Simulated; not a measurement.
**A Hubbard U under G0W0: Cs2AgBiF6 (Fm-3m)**

Aim: G0W0 for Cs2AgBiF6 (Fm-3m) as the U on Ag d of the start is raised.

Main program and level: unnamed code; G0W0 on a series of starts, plane waves, PAW.

In doubt: one-shot GW on d or f shells is unsure, so the values of those runs are not to be relied on.

## 1. Set-up

It takes space group Fm-3m (No. 225, cubic). The conventional cell has a = 9.348 Å, b = 9.348 Å, c = 9.348 Å, α = 90.00°, β = 90.00°, γ = 90.00°. Nearest to Cs lie 12 F at 3.31 Å. Nearest to Ag lie 6 F at 2.42 Å. Bi has 6 F at 2.26 Å nearest. F has 1 Bi at 2.26 Å and 1 Ag at 2.42 Å and 4 Cs at 3.31 Å nearest. Farther neighbours and most contacts between anions are not listed.

The cell and positions are those that the Materials Project relaxed with its own functionals (PBE, PBE+U or r2SCAN), kept fixed. Spin-orbit coupling is left out unless a step names it.

## 2. Start PBE

Now the one-shot GW correction: screening in the RPA, then the self-energy of the levels asked for. This step takes PAW set soft_1 files.

This step: G0W0 on PBE, plane waves, PAW; PAW set soft_1.

input.yaml reads:

```yaml
crystal:
  lattice:
    - [0.0, 4.6740694725, 4.6740694725]
    - [4.6740694725, 0.0, 4.6740694725]
    - [4.6740694725, 4.6740694725, 0.0]
  atoms:
    - { symbol: Cs, position: [0.75, 0.75, 0.75] }
    - { symbol: Cs, position: [0.25, 0.25, 0.25] }
    - { symbol: Ag, position: [0.5, 0.5, 0.5] }
    - { symbol: Bi, position: [0.0, 0.0, 0.0] }
    - { symbol: F, position: [0.75872864, 0.24127136, 0.24127136] }
    - { symbol: F, position: [0.24127136, 0.24127136, 0.75872864] }
    - { symbol: F, position: [0.24127136, 0.75872864, 0.75872864] }
    - { symbol: F, position: [0.24127136, 0.75872864, 0.24127136] }
    - { symbol: F, position: [0.75872864, 0.24127136, 0.75872864] }
    - { symbol: F, position: [0.75872864, 0.75872864, 0.24127136] }
kpoints:
  mp_grid: { grid: [2, 2, 2] }
hamiltonian:
  xc: pbe
  pseudopotentials: { kind: paw, paw: { folder: soft_1 } }
scf:
  occupations: { method: fixed }
gw:
  n_empty_bands: 851
  ecut_chi: 150.0
  qp_bands: [v3, c3]
  qp_kpoints: band_edges
  screening: { model: contour_deformation }
```

Command:

```
$ dft run input.yaml --threads 2 --pin off --max-ram 92160MiB --backend cuda --events-out ev --progress --plain --runs-dir out --devices 1 --max-vram 13GiB
```

Numbers of over 12 decimals in the logs are rounded to 6 here.

Output:

```text
GPUs: using 1 of 1 available (devices: 1).
Engine: dft, x86_64-unknown-linux-gnu
Pseudopotentials: kind: paw
Pseudopotential: Cs, paw, valence charge 9, recommended cutoff 420 eV (normal), soft_1/Cs.paw
Pseudopotential: Ag, paw, valence charge 19, recommended cutoff 420 eV (normal), soft_1/Ag.paw
Pseudopotential: Bi, paw, valence charge 15, recommended cutoff 420 eV (normal), soft_1/Bi.paw
Pseudopotential: F, paw, valence charge 7, recommended cutoff 420 eV (normal), soft_1/F.paw
Functional definition: PBE
  parameter kappa = 0.804
  parameter beta = 0.066725
  exchange = pbe_x(kappa = kappa, mu = beta*pi^2/3)
  correlation = pbe_c(beta = beta)
device memory: the entry about to start is reckoned to put 2.7 GiB on a device that reports 40.6 GiB free (of which the cap on the GPU budget leaves the run 13.0 GiB)
GPU FFT provider: cuFFT
GPU libraries: cuBLAS 13.8.2, cuFFT 12.4.0, cuSOLVER 12.3.4
Crystal: 10 atoms, lattice volume = 204.228 Å³
Basis set: ecut = 420 eV, 4015 PW (Γ)
Bands: 57, of which v1, the nominal top of the filled ones, is band 47 counted from 1 (46 counted from 0)
Symmetry: 48 space group operations
Space group: Fm-3m (ITA 225), of the structure as read, at distance tolerance 5.9e-5 Å
k-points: 3 of 8
Non-local potential: Cs, projectors of the file, l = 0: 3, l = 1: 2, l = 2: 2, l = 3: 2
Non-local potential: Ag, projectors of the file, l = 0: 3, l = 1: 2, l = 2: 2, l = 3: 1
Non-local potential: Bi, projectors of the file, l = 0: 2, l = 1: 2, l = 2: 2, l = 3: 1
Non-local potential: F, projectors of the file, l = 0: 2, l = 1: 2, l = 2: 1
PAW form: soft (Blöchl's): semilocal exchange-correlation on the pseudo side does not see the compensation charge
PAW one-centre angular grid: Cs, 194 points (default); XC on 64 Gauss nodes
PAW one-centre angular grid: Ag, 590 points (default); XC on 64 Gauss nodes
PAW one-centre angular grid: Bi, 590 points (default); XC on 64 Gauss nodes
PAW one-centre angular grid: F, 110 points (default); XC on 64 Gauss nodes
Initial density: superposition of atomic densities (chi_scale 0.1, normalization cell, long waves kept (reshape's long-wave potential 0.01 eV rms))
Initial wavefunctions: pseudopotential atomic-orbital guess
GPU buffer pool allocated for 91125 grid points (all kernels)
GPU transforms: local potential and band sums: pruned to the plane-wave sphere, on 45×45×45
Functional: x = pbe(κ = 0.804, μ = 0.219515), c = pbe(β = 0.066725)
SCF iter   1: F=—  HF=-36200.805166 eV  |F-HF|=—  |Δ(HF+E_count)|=         —  Δρ=1.58e-1  dr2=4.63e1  ethr=3.10e-3  ⟨swp⟩=5.0  Hψ=563  notcnv=0  defer=15
preconditioner: auto → Resta (q_TF=auto, 2.397 Å⁻¹)  ε∞=4.2  [insulator: Δε(μ)=1.099 eV  Ē_g=12.241 eV  n_scr=58 (ndim 8)  ℏωp=22.0 eV  f_vac=0.019  ε∞_Penn≈4.2]
SCF iter   2: F=—  HF=-36189.421292 eV  |F-HF|=—  |Δ(HF+E_count)|=    1.14e1  Δρ=6.08e-2  dr2=5.07e0  ethr=3.10e-3  ⟨swp⟩=4.0  Hψ=437  notcnv=0  defer=19
SCF iter   3: F=—  HF=-36188.366227 eV  |F-HF|=—  |Δ(HF+E_count)|=    1.06e0  Δρ=1.75e-2  dr2=1.11e0  ethr=3.10e-3  ⟨swp⟩=2.0  Hψ=324  notcnv=0  defer=19
SCF iter   4: F=—  HF=-36188.065100 eV  |F-HF|=—  |Δ(HF+E_count)|=   3.01e-1  Δρ=4.90e-3  dr2=1.03e-1  ethr=1.19e-3  ⟨swp⟩=2.3  Hψ=280  notcnv=0  defer=23
SCF iter   5: F=—  HF=-36188.044786 eV  |F-HF|=—  |Δ(HF+E_count)|=   2.03e-2  Δρ=2.12e-3  dr2=1.13e-2  ethr=1.10e-4  ⟨swp⟩=2.7  Hψ=281  notcnv=0  defer=22
SCF iter   6: F=—  HF=-36188.047034 eV  |F-HF|=—  |Δ(HF+E_count)|=   2.25e-3  Δρ=9.83e-4  dr2=1.45e-3  ethr=1.20e-5  ⟨swp⟩=3.0  Hψ=336  notcnv=0  defer=22
SCF iter   7: F=—  HF=-36188.046873 eV  |F-HF|=—  |Δ(HF+E_count)|=   1.60e-4  Δρ=1.39e-4  dr2=3.73e-5  ethr=1.54e-6  ⟨swp⟩=2.0  Hψ=304  notcnv=0  defer=22
SCF iter   8: F=—  HF=-36188.046889 eV  |F-HF|=—  |Δ(HF+E_count)|=   1.54e-5  Δρ=3.50e-5  dr2=3.18e-6  ethr=3.97e-8  ⟨swp⟩=2.0  Hψ=305  notcnv=0  defer=18
SCF iter   9: F=—  HF=-36188.046889 eV  |F-HF|=—  |Δ(HF+E_count)|=   3.32e-7  Δρ=7.24e-6  dr2=1.54e-7  ethr=3.39e-9  ⟨swp⟩=2.0  Hψ=296  notcnv=0  defer=18
SCF iter  10: F=-36188.046889 eV  HF=-36188.046889 eV  |F-HF|=1.37e-8  |Δ(HF+E_count)|=   1.41e-7  Δρ=2.00e-6  dr2=1.12e-8  ethr=1.06e-10  ⟨swp⟩=11.3  Hψ=711  notcnv=0
SCF 1 converged in 10 iterations: F = -36188.046889 eV  dr2 = 1.12e-8
[...]
device memory: the entry about to start is reckoned to put 3.4 GiB on a device that reports 40.5 GiB free (of which the cap on the GPU budget leaves the run 13.0 GiB)
NSCF: frozen V_eff on 3 k-points
[...]
device memory: the entry about to start is reckoned to put 4.9 GiB on a device that reports 40.6 GiB free (of which the cap on the GPU budget leaves the run 13.0 GiB)
NSCF: frozen V_eff on 3 k-points
G₀W₀ screening: q 1/3
[... further progress lines ...]
device memory: the entry about to start is reckoned to put 1.2 GiB on a device that reports 39.1 GiB free (of which the cap on the GPU budget leaves the run 13.0 GiB)
NSCF: frozen V_eff on 1 k-points
device memory: the entry about to start is reckoned to put 1.2 GiB on a device that reports 39.1 GiB free (of which the cap on the GPU budget leaves the run 13.0 GiB)
NSCF: frozen V_eff on 1 k-points
SCF converged after 10 iterations
Free energy (F): -36188.046889 eV
Harris-Foulkes:  -36188.046889 eV  (|F-HF|=1.37e-8)
Internal energy: -36188.046889 eV  (E = F + TS)
E sigma→0 (E₀):  -36188.046889 eV
Fermi energy:    6.050298 eV
--- Per-component energies (eV) ---
  E_band       = -769.078642
  E_kinetic    = 2195.459029
  E_local      = -9609.264019  (includes V_loc(G=0)·N_el)
  E_nonlocal   = 1013.156642
  E_hartree    = 4038.892679
  E_xc         = -1135.264903
  E_vxc        = -1203.712087  (∫ρ·V_xc dr)
  E_paw        = -25966.996222  (= ΣΔE_a)
  E_vpaw       = -1242.511967  (= ΣTr[D̂ρ^β])
  E_aug_tail   = 0.004666  (compensation charges beyond the density's cutoff)
  E_ewald      = -6724.034761
  E_smearing   = -0.000000  (= −TS)
  E_closure    = -0.000000  (closes the sum)
  Σ components = -36188.046889   (vs F -36188.046889, Δ=0.00e0)
--- Band table (eV) ---
  k-point 0: bands = [... 43 lower, 4.6044, 4.6044, 5.4587, 5.4587, 9.5001, 9.5001, 9.5001, 9.8407, ... 6 higher]
  k-point 1: bands = [... 43 lower, 4.6263, 4.6263, 5.1625, 5.1625, 8.7402, 10.4038, 10.4038, 11.7990, ... 6 higher]
  k-point 2: bands = [... 43 lower, 4.6706, 4.6706, 5.4617, 6.0503, 9.8981, 10.1601, 10.3532, 10.3532, ... 6 higher]
--- G₀W₀: contour deformation, 7 samples at zero and on the imaginary axis and 1 off it, 8 q-points, 851 empty bands' worth ---
  eigenvalues of the whole cell's RPA ε∞ on this k-mesh (on a slab, of 1 + 4πα/V) = 2.8907, 2.8907, 2.8907; static W/v taken at q = 0 is 0.345933
  bands read: the sum over 898 bands ends inside a degenerate multiplet in 2 slots, whose members it reads at an even weight; the widest, k=0: bands 898 to 900 (counted from 1) at 1/3 each
  gw.qp_kpoints: band_edges: 3 of 3 stored k-points solved, in 1 pass; an edge of the gap read off the rows below is read off those points alone
    ik  band        ε_KS         Σx   Σc(E_QP)       V_xc       Z   E_QP_lin       E_QP  E_QP is
     0    45      4.6044   -34.8079     5.2067   -27.9742  0.7444     2.8940     2.9774  root
     0    46      5.4587   -35.9276     5.2019   -29.2365  0.7495     3.9100     3.9695  root
     0    47      5.4587   -35.9276     5.2019   -29.2365  0.7495     3.9100     3.9695  root
     0    48      9.5001    -9.0250    -3.3698   -13.2837  0.8272    10.3994    10.3891  root
     0    49      9.5001    -9.0250    -3.3698   -13.2837  0.8272    10.3994    10.3891  root
     0    50      9.5001    -9.0250    -3.3698   -13.2837  0.8272    10.3994    10.3891  root
     1    45      4.6263   -34.8563     5.2177   -28.0189  0.7445     2.9246     3.0066  root
     1    46      5.1625   -35.1831     5.1337   -28.5298  0.7453     3.5699     3.6430  root
     1    47      5.1625   -35.1831     5.1337   -28.5298  0.7453     3.5699     3.6430  root
     1    48      8.7402    -9.0077    -3.6904   -13.5543  0.8263     9.6056     9.5965  root
     1    49     10.4038   -12.2388    -3.1871   -16.5112  0.8076    11.5093    11.4891  root
     1    50     10.4038   -12.2388    -3.1871   -16.5112  0.8076    11.5093    11.4891  root
     2    45      4.6706   -35.0375     5.2557   -28.1699  0.7448     2.9796     3.0587  root
     2    46      5.4617   -35.9620     5.2079   -29.2642  0.7494     3.9121     3.9719  root
     2    47      6.0503   -34.2243     4.4577   -28.4960  0.7625     4.7477     4.7797  root
     2    48      9.8981   -10.8781    -3.1399   -15.0062  0.8176    10.8999    10.8863  root
     2    49     10.1601    -9.4291    -3.9708   -14.3822  0.8058    11.1603    11.1423  root
     2    50     10.3532   -11.7310    -3.4018   -16.2207  0.8082    11.4613    11.4410  root
```

Wall time 18 s (1 × NVIDIA H100 80GB HBM3 (shared by 6 runs) with 2 threads of AMD EPYC 7R13 (Zen 3), shared host); peak memory 1.7 GiB.

Numbers from this step:

- bands summed: 898
- RPA ε∞ on this mesh (eigenvalues): 2.891, 2.891, 2.891
- plane waves in the screening matrix: 869
- q-points in the mesh: 8
- G0W0 gap on the mesh: 4.817 eV
- k of the valence top: 0, -0.5, -0.5
- k of the conduction bottom: 0, 0, -0.5
- starting gap on the mesh: 2.690 eV
- Z at the valence top: 0.7625
- Z at the conduction bottom: 0.8263
- least direct G0W0 gap on the computed points: 5.953 eV

The gap on the mesh goes from 2.69 eV to 4.82 eV, a correction of +2.13 eV. Between the two edge states, bare exchange in place of the xc potential would open the gap by 10.27 eV, and correlation takes back 8.15 eV.

## 3. Start PBE+U(Ag-d,3)

A Hubbard term shifts the chosen shell in the start, and with it the screening and the orbitals.

This step: G0W0 on PBE+U, plane waves, PAW; PAW set soft_1.

input.yaml: that of step 2 with these lines changed.

```diff
@@ -20,2 +20,5 @@
   xc: pbe
+  hubbard:
+    projectors: ortho-atomic
+    sites: [{ species: Ag, l: d, u_eff: 3.0 }]
   pseudopotentials: { kind: paw, paw: { folder: soft_1 } }
```

Output:

```text
GPUs: using 1 of 1 available (devices: 1).
[...]
GPU FFT provider: cuFFT
GPU libraries: cuBLAS 13.8.2, cuFFT 12.4.0, cuSOLVER 12.3.4
Crystal: 10 atoms, lattice volume = 204.228 Å³
Basis set: ecut = 420 eV, 4015 PW (Γ)
Bands: 57, of which v1, the nominal top of the filled ones, is band 47 counted from 1 (46 counted from 0)
[... 1 set-up line left out ...]
[...]
k-points: 3 of 8
[...]
GPU buffer pool allocated for 91125 grid points (all kernels)
[...]
SCF iter   1: F=—  HF=-36200.672286 eV  |F-HF|=—  |Δ(HF+E_count)|=         —  Δρ=1.57e-1  dr2=4.58e1  ethr=3.10e-3  ⟨swp⟩=5.0  Hψ=563  notcnv=0  defer=15
[...]
SCF iter  10: F=-36187.997338 eV  HF=-36187.997338 eV  |F-HF|=9.44e-9  |Δ(HF+E_count)|=   1.01e-7  Δρ=1.59e-6  dr2=7.19e-9  ethr=1.06e-10  ⟨swp⟩=11.3  Hψ=704  notcnv=0
SCF 1 converged in 10 iterations: F = -36187.997338 eV  dr2 = 7.19e-9
[...]
Occupation matrices written to <dir>
[...]
0    45      3.4400   -25.1122     3.1309   -20.7333  0.7735     2.1613     2.1920  root
     0    46      4.4428   -35.4208     4.8497   -29.7076  0.7675     3.5664     3.5793  root
     0    47      4.4428   -35.4208     4.8497   -29.7076  0.7675     3.5664     3.5793  root
     0    48      9.4945    -9.0373    -3.3297   -13.3047  0.8343    10.4416    10.4322  root
     0    49      9.4945    -9.0373    -3.3297   -13.3047  0.8343    10.4416    10.4322  root
     0    50      9.4945    -9.0373    -3.3297   -13.3047  0.8343    10.4416    10.4322  root
     1    45      4.0419   -34.8823     4.7508   -29.2760  0.7660     3.1721     3.1865  root
     1    46      4.0419   -34.8823     4.7508   -29.2760  0.7660     3.1721     3.1865  root
[...]
2    47      5.4787   -32.5338     3.9492   -27.6970  0.7766     4.5806     4.5912  root
     2    48      9.8915   -10.8911    -3.0969   -15.0260  0.8250    10.9418    10.9296  root
     2    49     10.1817    -9.3936    -3.9062   -14.3443  0.8165    11.2419    11.2261  root
     2    50     10.3433   -11.7362    -3.3501   -16.2341  0.8172    11.5084    11.4910  root
[key lines of the parts left out:]
SCF converged after 10 iterations
Free energy (F): -36187.997338 eV
Fermi energy:    5.478736 eV
```

Wall time 17 s (1 × NVIDIA H100 80GB HBM3 (shared by 6 runs) with 2 threads); peak memory 1.7 GiB; 15 s of CPU time.

Numbers from this step:

| Property | Result |
| --- | --- |
| bands summed | 898 |
| RPA ε∞ on this mesh (eigenvalues) | 2.778, 2.778, 2.778 |
| plane waves in the screening matrix | 869 |
| q-points in the mesh | 8 |
| G0W0 gap on the mesh | 5.065 eV |
| k of the valence top | 0, -0.5, -0.5 |
| k of the conduction bottom | 0, 0, -0.5 |
| starting gap on the mesh | 3.269 eV |
| Z at the valence top | 0.7766 |
| Z at the conduction bottom | 0.8347 |
| least direct G0W0 gap on the computed points | 6.338 eV |

Against the run with 2×2×2 mesh, 851 empty bands, screening to 150 eV, PAW set soft_1 files on PBE, the gap moves by +0.25 eV, while the start moved by +0.58 eV.

## 4. Start PBE+U(Ag-d,6)

input.yaml: that of step 3 with these lines changed.

```diff
@@ -22,3 +22,3 @@
     projectors: ortho-atomic
-    sites: [{ species: Ag, l: d, u_eff: 3.0 }]
+    sites: [{ species: Ag, l: d, u_eff: 6.0 }]
   pseudopotentials: { kind: paw, paw: { folder: soft_1 } }
```

Output:

```text
GPUs: using 1 of 1 available (devices: 1).
[...]
GPU FFT provider: cuFFT
GPU libraries: cuBLAS 13.8.2, cuFFT 12.4.0, cuSOLVER 12.3.4
Crystal: 10 atoms, lattice volume = 204.228 Å³
Basis set: ecut = 420 eV, 4015 PW (Γ)
Bands: 57, of which v1, the nominal top of the filled ones, is band 47 counted from 1 (46 counted from 0)
[... 1 set-up line left out ...]
[...]
k-points: 3 of 8
[...]
1    46      3.1888   -33.6268     5.0072   -27.9403  0.7614     2.5014     2.5094  root
[...]
2    47      5.1664   -31.2513     3.7418   -26.6848  0.7792     4.3335     4.3417  root
     2    48      9.8877   -10.8992    -3.0731   -15.0383  0.8285    10.9653    10.9537  root
     2    49     10.1958    -9.3711    -3.8662   -14.3199  0.8221    11.2936    11.2783  root
     2    50     10.3374   -11.7397    -3.3224   -16.2424  0.8213    11.5342    11.5177  root
[key lines of the parts left out:]
SCF converged after 9 iterations
Free energy (F): -36187.961508 eV
Fermi energy:    5.166414 eV
```

The job ended after 19 s (1 × NVIDIA H100 80GB HBM3 (shared by 6 runs) with 2 threads; peak memory 1.7 GiB; 16 s of CPU time).

This step gave:

```
bands summed                                 : 898
RPA ε∞ on this mesh (eigenvalues)            : 2.720, 2.720, 2.720
plane waves in the screening matrix          : 869
G0W0 gap on the mesh                         : 5.351 eV
k of the valence top                         : 0, -0.5, -0.5
k of the conduction bottom                   : 0, 0, -0.5
starting gap on the mesh                     : 3.587 eV
least direct G0W0 gap on the computed points : 6.603 eV
```

Against the run with 2×2×2 mesh, 851 empty bands, screening to 150 eV, PAW set soft_1 files on PBE+U(Ag-d,3), the gap moves by +0.29 eV, while the start moved by +0.32 eV.

## 5. Start PBE+U(Ag-d,10)

input.yaml: that of step 4 with these lines changed.

```diff
@@ -22,3 +22,3 @@
     projectors: ortho-atomic
-    sites: [{ species: Ag, l: d, u_eff: 6.0 }]
+    sites: [{ species: Ag, l: d, u_eff: 10.0 }]
   pseudopotentials: { kind: paw, paw: { folder: soft_1 } }
```

Output:

```text
GPUs: using 1 of 1 available (devices: 1).
[...]
GPU FFT provider: cuFFT
GPU libraries: cuBLAS 13.8.2, cuFFT 12.4.0, cuSOLVER 12.3.4
Crystal: 10 atoms, lattice volume = 204.228 Å³
Basis set: ecut = 420 eV, 4015 PW (Γ)
Bands: 57, of which v1, the nominal top of the filled ones, is band 47 counted from 1 (46 counted from 0)
[... 1 set-up line left out ...]
[...]
k-points: 3 of 8
[...]
1    46      2.7779   -31.6771     5.7668   -24.6432  0.7441     1.4795     1.5108  root
[...]
2    47      4.9606   -30.3665     3.6577   -25.8220  0.7794     4.0646     4.0738  root
     2    48      9.8846   -10.9060    -3.0543   -15.0484  0.8309    10.9842    10.9726  root
     2    49     10.2081    -9.3520    -3.8298   -14.2985  0.8263    11.3405    11.3248  root
     2    50     10.3327   -11.7430    -3.3012   -16.2495  0.8241    11.5542    11.5380  root
[key lines of the parts left out:]
SCF converged after 9 iterations
Free energy (F): -36187.926456 eV
Fermi energy:    4.960592 eV
```

The job ended after 21 s (1 × NVIDIA H100 80GB HBM3 (shared by 6 runs) with 2 threads; peak memory 1.7 GiB; 19 s of CPU time).

Numbers from this step:

- bands summed: 898
- RPA ε∞ on this mesh (eigenvalues): 2.675, 2.675, 2.675
- plane waves in the screening matrix: 869
- G0W0 gap on the mesh: 5.652 eV
- k of the valence top: 0, -0.5, -0.5
- k of the conduction bottom: 0, 0, -0.5
- starting gap on the mesh: 3.798 eV
- least direct G0W0 gap on the computed points: 6.658 eV

Against the run with 2×2×2 mesh, 851 empty bands, screening to 150 eV, PAW set soft_1 files on PBE+U(Ag-d,6), the gap moves by +0.30 eV, while the start moved by +0.21 eV.

## 6. The series

All with 2×2×2 mesh, 851 empty bands, screening to 150 eV, PAW set soft_1 files. Times are wall times on 1 × NVIDIA H100 80GB HBM3 (shared by 6 runs) with 2 threads of AMD EPYC 7R13 (Zen 3), shared host, good to a factor of about two.

```csv
U on Ag d (eV),starting gap (eV),G0W0 gap (eV),shift (eV),mean RPA ε∞,time
0,2.69,4.82,+2.13,2.89,18 s
3,3.27,5.06,+1.80,2.78,17 s
6,3.59,5.35,+1.76,2.72,19 s
10,3.80,5.65,+1.85,2.68,21 s
```

## 7. Outcome

```json
{
  "PBE": "start 2.69 eV, G0W0 4.82 eV",
  "PBE+U(Ag-d,3)": "start 3.27 eV, G0W0 5.06 eV",
  "PBE+U(Ag-d,6)": "start 3.59 eV, G0W0 5.35 eV",
  "PBE+U(Ag-d,10)": "start 3.80 eV, G0W0 5.65 eV",
  "known limits": "not at the basis limit; d shell near the gap, gap tends to lie low; no spin-orbit coupling; coarse k mesh"
}
```

**Reading.** From 0 to 10 eV the starting gap changes by +1.11 eV and the G0W0 gap by +0.84 eV, while the mean ε∞ goes from 2.89 to 2.68. The correction stays positive over the whole series, so no start here reproduces itself. Bands and cutoff are finite, so the gap is not at the basis limit. The miss can reach some tenths of an eV and take either sign; the mesh is an error of its own. The 2×2×2 mesh is coarse for this cell (its supercell is 13 Å along the shortest edge). The RPA ε∞ on it, from the PBE start, is 2.89; such meshes misread the long-range screening, most where the gap is narrow. Where an edge is built on 6p states of lead, bismuth or thallium, scalar-relativistic gaps usually stand too wide, by a few tenths to over one eV. A d shell, filled or nearly so, lies near the gap. One-shot GW converges very slowly in bands there, not always from below, and on a semilocal start the gap tends to come out low; starts rich in exact exchange can overshoot instead. The many-body steps are scalar-relativistic: spin-orbit coupling is not in them.

[Paths, hosts, dates, memory and timing lines, banners, echoed tables and standing remarks are left out of the program output.]

[Logs are printed without paths, hosts, clocks, repeated set-up lines and the standing remarks that a program may print on its own settings, such as how far it seeks lower states.]

[Runs of the session that timed out or met a known fault of the program may be left out.]

[Cells called generated may have been cut or substituted from an entry of the Crystallography Open Database or the Materials Project.]

[Hosts, paths, dates, database ids (printed as entryN), source tags and the programs' standing remarks are cut or masked in the printed files.]
